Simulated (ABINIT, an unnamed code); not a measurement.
# KSc2F7 (Cmmm): G0W0 on several meshes in ABINIT, part 2 of 2

How does the mesh move the gap of KSc2F7 (Cmmm)?

ABINIT 10.8.3; PBEsol and many-body steps on it, plane waves. Known limits of the many-body steps: not at the basis limit; coarse k mesh.

So far. Step 4 (2×2×4): The gap on the mesh goes from 5.87 eV to 10.73 eV, a correction of +4.86 eV. Step 5 (Empty states on the mesh, 2×2×2 mesh, 185 bands): On this mesh the gap is 5.867 eV.

## 7. 2×2×2

This step: G0W0 on PBEsol, plane waves, norm-conserving pseudopotentials.

The input, run.abi:

```
acell 3*1.0 Angstrom
rprim 
  3.272067975100 -5.294810533200 0.000000000000
  3.272067975100 5.294810533200 0.000000000000
  0.000000000000 0.000000000000 4.048344840000
ntypat 3
znucl 19 21 9
natom 10
typat 1 2 2 3 3 3 3 3 3 3
xred 
  0.000000000000 0.000000000000 0.000000000000
  0.306578570000 0.693421430000 0.500000000000
  0.693421430000 0.306578570000 0.500000000000
  0.296803150000 0.703196850000 0.000000000000
  0.703196850000 0.296803150000 0.000000000000
  0.333230630000 0.045284620000 0.500000000000
  0.666769370000 0.954715380000 0.500000000000
  0.045284620000 0.333230630000 0.500000000000
  0.954715380000 0.666769370000 0.500000000000
  0.500000000000 0.500000000000 0.500000000000
pp_dirpath "pseudos"
pseudos "K.upf, Sc.upf, F.upf"
ecut 36
ngkpt 2 2 2
nshiftk 1
shiftk 0 0 0
kptopt 1
chksymbreak 0
istwfk *1
occopt 1
irdwfk 1
optdriver 4
nband 169
gwcalctyp 0
ecutsigx 36
symsigma 1
nkptgw 2
kptgw 
  0.0000000000 0.0000000000 0.0000000000
  0.5000000000 0.5000000000 0.0000000000
bdgw 
  39 42
  39 42
ecuteps 5.2
irdscr 1
ppmodel 1
indata_prefix "in"
outdata_prefix "out"
tmpdata_prefix "tmp"
```

Launch:

```sh
> OMP_NUM_THREADS=1 mpirun -n 4 abinit run.abi > log
```

Numbers of over 12 decimals in the logs are rounded to 6 here.

What it wrote:

```text
.Version 10.8.3 of ABINIT. v10.8.2 released Aug 2026.

 Symmetries : space group Cm m m (# 65); Bravais oC (1-face-center ortho.)
[... echo of the input left out ...]
== DATASET  1 ==================================================================
-   mpi_nproc: 4, omp_nthreads: 1 (-1 if OMP is not activated)

--- !DatasetInfo
iteration_state: {dtset: 1, }
dimensions: {natom: 10, nkpt: 6, mband: 169, nsppol: 1, nspinor: 1, nspden: 1, mpw: 9820, }
cutoff_energies: {ecut:  36.0, pawecutdg:  -1.0, }
electrons: {nelect:   8.00000000E+01, charge:   0.00000000E+00, occopt:   1.00000000E+00, tsmear:   1.00000000E-02, }

 SIGMA: Calculation of the GW corrections

 Based on a program developped by R.W. Godby, V. Olevano, G. Onida, and L. Reining.
 Incorporated in ABINIT by V. Olevano, G.-M. Rignanese, and M. Torrent.
.Using double precision arithmetic ; gwpc =  8

[... cell and pseudopotentials left out ...]
--------------------------------------------------------------------------------

 ==== K-mesh for the wavefunctions ====
 Number of points in the irreducible wedge :     6
[... list of points left out ...]
 Together with  8 symmetry operations and time-reversal symmetry
 yields     8 points in the full Brillouin Zone.

 ==== Q-mesh for screening function ====
 Number of points in the irreducible wedge :     6
[... list of points left out ...]
 Together with  8 symmetry operations and time-reversal symmetry
 yields     8 points in the full Brillouin Zone.

 vcoul_init : cutoff-mode = AUXILIARY_FUNCTION
 q-points for optical limit:   1
     1)      0.000010    0.000020    0.000030
 setmesh: FFT mesh size selected  =    60x   60x   45
          total number of points  =       162000

 Number of electrons calculated from density =   80.0000; Expected =   80.0000
[...]
number of omega for Sigma on real axis              0
 max omega for Sigma on real axis  [eV]           0.00
 zcut for avoiding poles [eV]                     0.10

 EPSILON^-1 parameters (SCR file):
 dimension of the eps^-1 matrix on file            531
 dimension of the eps^-1 matrix used               531
 number of plane-waves for wavefunctions          9727
 number of bands                                   169
 number of q-points in IBZ                           6
 number of frequencies                               2
 number of real frequencies                          1
 number of imag frequencies                          1

 matrix elements of self-energy operator (all in [eV])

 Perturbative Calculation

--- !SelfEnergy_ee
iteration_state: {dtset: 1, }
kpoint     : [   0.000,    0.000,    0.000, ]
spin       : 1
KS_gap     :    6.111
QP_gap     :   11.010
Delta_QP_KS:    4.899
data: !SigmaeeData |
     Band     E0 <VxcDFT>   SigX SigC(E0)      Z dSigC/dE  Sig(E)    E-E0       E
       39   0.120 -22.925 -30.192   5.471   0.805  -0.241 -24.372  -1.447  -1.328
       40   0.209 -23.048 -30.200   5.416   0.805  -0.242 -24.445  -1.397  -1.188
       41   6.320 -17.956  -9.450  -4.311   0.835  -0.198 -14.454   3.501   9.822
[...]
--- !SelfEnergy_ee
iteration_state: {dtset: 1, }
kpoint     : [   0.500,    0.500,    0.000, ]
spin       : 1
KS_gap     :    5.892
QP_gap     :   10.707
Delta_QP_KS:    4.814
data: !SigmaeeData |
     Band     E0 <VxcDFT>   SigX SigC(E0)      Z dSigC/dE  Sig(E)    E-E0       E
[...]
41   6.076 -17.526  -9.311  -4.181   0.838  -0.193 -14.145   3.381   9.457
       42   6.337 -17.999  -9.461  -4.326   0.834  -0.199 -14.485   3.513   9.851

== END DATASET(S) ==============================================================
================================================================================

 -outvars: echo values of variables after computation  --------
           etotal      0.0000000000E+00
            nband         169
             nkpt           6
          spgroup          65
 [... the other variables as echoed above ...]

 Calculation completed.
```

Numbers from this step:

```
G0W0 gap on the points computed              : 10.65 eV
starting gap on the mesh                     : 5.867 eV
k of the valence top                         : 0, 0, 0
k of the conduction bottom                   : 0.5, 0.5, 0
Z at the valence top                         : 0.805
Z at the conduction bottom                   : 0.838
least direct G0W0 gap on the computed points : 10.71 eV
```

Against G0W0 in ABINIT (2×2×4 mesh, 169 bands, screening to 141.5 eV, Godby-Needs plasmon pole), the gap moves by −0.082 eV.

## 8. Empty states on the mesh, 4×4×4 mesh, 185 bands

This step: DFT, PBEsol, plane waves, norm-conserving pseudopotentials.

Changes to run.abi since step 7:

```diff
@@ -23,3 +23,3 @@
 ecut 36
-ngkpt 2 2 2
+ngkpt 4 4 4
 nshiftk 1
@@ -28,20 +28,10 @@
 chksymbreak 0
+iscf -2
+irdden 1
 istwfk *1
-occopt 1
-irdwfk 1
-optdriver 4
-nband 169
-gwcalctyp 0
-ecutsigx 36
-symsigma 1
-nkptgw 2
-kptgw 
-  0.0000000000 0.0000000000 0.0000000000
-  0.5000000000 0.5000000000 0.0000000000
-bdgw 
-  39 42
-  39 42
-ecuteps 5.2
-irdscr 1
-ppmodel 1
+nband 185
+nbdbuf 16
+tolwfr 1e-09
+nstep 60
+prtvol 0
 indata_prefix "in"
```

What it wrote:

```text
.Version 10.8.3 of ABINIT. v10.8.2 released Aug 2026.

 Symmetries : space group Cm m m (# 65); Bravais oC (1-face-center ortho.)
[... echo of the input left out ...]
== DATASET  1 ==================================================================
-   mpi_nproc: 4, omp_nthreads: 1 (-1 if OMP is not activated)

--- !DatasetInfo
iteration_state: {dtset: 1, }
dimensions: {natom: 10, nkpt: 21, mband: 185, nsppol: 1, nspinor: 1, nspden: 1, mpw: 9820, }
cutoff_energies: {ecut:  36.0, pawecutdg:  -1.0, }
[...]
1.90609    1.91292    1.92752    1.93641    1.93748    1.94729    1.95493    1.95755
   1.97857    2.01976    2.01996    2.02126    2.02673    2.02833    2.03345    2.06596
   2.08096
 prteigrs : prtvol=0 or 1, do not print more k-points.

== END DATASET(S) ==============================================================
================================================================================

 -outvars: echo values of variables after computation  --------
            nband         185
             nkpt          21
          spgroup          65
 [... the other variables as echoed above ...]

 Calculation completed.
```

Numbers from this step:

```yaml
gap: 5.867 eV
k_of_the_valence_top: 0, 0, 0
k_of_the_conduction_bottom: 0.5, 0.5, 0
least_direct_gap: 5.892 eV
k_points_computed: 21
lowest_point_of_the_top_converged_band_above_the_valence_top: 51.6127 eV
```

On this mesh the gap is 5.867 eV.

## 9. Screening, 4×4×4 mesh, 169 bands, screening to 141.5 eV

This step: RPA screening on PBEsol, plane waves, norm-conserving pseudopotentials.

Changes to run.abi since step 8:

```diff
@@ -28,10 +28,11 @@
 chksymbreak 0
-iscf -2
-irdden 1
 istwfk *1
-nband 185
-nbdbuf 16
-tolwfr 1e-09
-nstep 60
-prtvol 0
+occopt 1
+irdwfk 1
+optdriver 3
+nband 169
+ecuteps 5.2
+inclvkb 2
+awtr 1
+symchi 1
 indata_prefix "in"
```

What it wrote:

```text
.Version 10.8.3 of ABINIT. v10.8.2 released Aug 2026.

 Symmetries : space group Cm m m (# 65); Bravais oC (1-face-center ortho.)
[... echo of the input left out ...]
== DATASET  1 ==================================================================
-   mpi_nproc: 4, omp_nthreads: 1 (-1 if OMP is not activated)

--- !DatasetInfo
iteration_state: {dtset: 1, }
dimensions: {natom: 10, nkpt: 21, mband: 169, nsppol: 1, nspinor: 1, nspden: 1, mpw: 9820, }
cutoff_energies: {ecut:  36.0, pawecutdg:  -1.0, }
[...]
--------------------------------------------------------------------------------
[... chi0 elements left out ...]
 For q-point:  0.000010 0.000020 0.000030
  dielectric constant =   2.3144
  dielectric constant without local fields =   2.4817

  Average fulfillment of the sum rule on Im[epsilon] for q-point    1 :     45.77  [%]
[... wings left out ...]
  q-point number  2        q = ( 0.250000, 0.000000, 0.000000) [r.l.u.]
--------------------------------------------------------------------------------
[... chi0 elements left out ...]
  Average fulfillment of the sum rule on Im[epsilon] for q-point    2 :     56.06  [%]

 [... 19 further q-points ...]
```

This step gave:

| Item | Value |
| --- | --- |
| ε∞ with local fields, on this mesh, along the program's q direction | 2.314 |
| the same without local fields | 2.482 |
| plasma frequency | 28.04 eV |
| plane waves in the screening matrix | 531 |

## 10. 4×4×4

This step: G0W0 on PBEsol, plane waves, norm-conserving pseudopotentials.

Changes to run.abi since step 9:

```diff
@@ -31,8 +31,17 @@
 irdwfk 1
-optdriver 3
+optdriver 4
 nband 169
+gwcalctyp 0
+ecutsigx 36
+symsigma 1
+nkptgw 2
+kptgw 
+  0.0000000000 0.0000000000 0.0000000000
+  0.5000000000 0.5000000000 0.0000000000
+bdgw 
+  39 42
+  39 42
 ecuteps 5.2
-inclvkb 2
-awtr 1
-symchi 1
+irdscr 1
+ppmodel 1
 indata_prefix "in"
```

What it wrote:

```text
.Version 10.8.3 of ABINIT. v10.8.2 released Aug 2026.

 Symmetries : space group Cm m m (# 65); Bravais oC (1-face-center ortho.)
[... echo of the input left out ...]
== DATASET  1 ==================================================================
-   mpi_nproc: 4, omp_nthreads: 1 (-1 if OMP is not activated)

--- !DatasetInfo
iteration_state: {dtset: 1, }
dimensions: {natom: 10, nkpt: 21, mband: 169, nsppol: 1, nspinor: 1, nspden: 1, mpw: 9820, }
cutoff_energies: {ecut:  36.0, pawecutdg:  -1.0, }
[...]
Band     E0 <VxcDFT>   SigX SigC(E0)      Z dSigC/dE  Sig(E)    E-E0       E
[...]
41   6.076 -17.531  -9.362  -4.299   0.834  -0.198 -14.302   3.229   9.305
       42   6.337 -18.004  -9.509  -4.449   0.830  -0.204 -14.644   3.360   9.697

== END DATASET(S) ==============================================================
================================================================================

 -outvars: echo values of variables after computation  --------
           etotal      0.0000000000E+00
            nband         169
             nkpt          21
          spgroup          65
 [... the other variables as echoed above ...]

 Calculation completed.
```

Numbers from this step:

```
G0W0 gap on the points computed              : 10.76 eV
starting gap on the mesh                     : 5.867 eV
k of the valence top                         : 0, 0, 0
k of the conduction bottom                   : 0.5, 0.5, 0
least direct G0W0 gap on the computed points : 10.82 eV
```

Against G0W0 in ABINIT (2×2×4 mesh, 169 bands, screening to 141.5 eV, Godby-Needs plasmon pole), the gap moves by +0.034 eV.

## 11. Side by side

```
  run   mesh  bands  screening cutoff (eV)  DFT gap (eV)  gap on the mesh (eV)  direct (eV)  ε∞ used
2×2×4  2×2×4    169                  141.5         5.867                10.727       10.791     2.32
2×2×2  2×2×2    169                  141.5         5.867                10.645       10.707     2.41
4×4×4  4×4×4    169                  141.5         5.867                10.761       10.819     2.31
```

## 12. Results

```
2×2×4        : 10.727 eV
2×2×2        : 10.645 eV
4×4×4        : 10.761 eV
known limits : not at the basis limit; coarse k mesh
```

In words: 2×2×2: −0.082 eV against 2×2×4. 4×4×4: +0.034 eV against 2×2×4. Bands and cutoff are finite, so the gap is not at the basis limit. The miss can reach some tenths of an eV and take either sign; the mesh is an error of its own. In the G0W0 runs levels were corrected at 2 k points alone, so a gap called «on the mesh» is the least over those, and an edge elsewhere would be missed. The 2×2×4 mesh is coarse for this cell, which bears on the long-range parts of exchange and screening.

[Paths, hosts, dates, memory and timing lines, banners, echoed tables and standing remarks are left out of the program output.]

[Logs are printed without paths, hosts, clocks, repeated set-up lines and the standing remarks that a program may print on its own settings, such as how far it seeks lower states.]

[Runs of the session that timed out or met a known fault of the program may be left out.]

[Hosts, paths, dates, database ids (printed as entryN), source tags and the programs' standing remarks are cut or masked in the printed files.]

[G0W0 gaps are taken among the corrected bands and points alone; a level outside them can change the order at an edge.]

[Where the unnamed code stands beside ABINIT at settings called matched, ABINIT's density can come from a denser mesh and the files from another edition; pairs whose starting gaps differed by over 0.03 eV were left out, so agreement reads better than it is.]
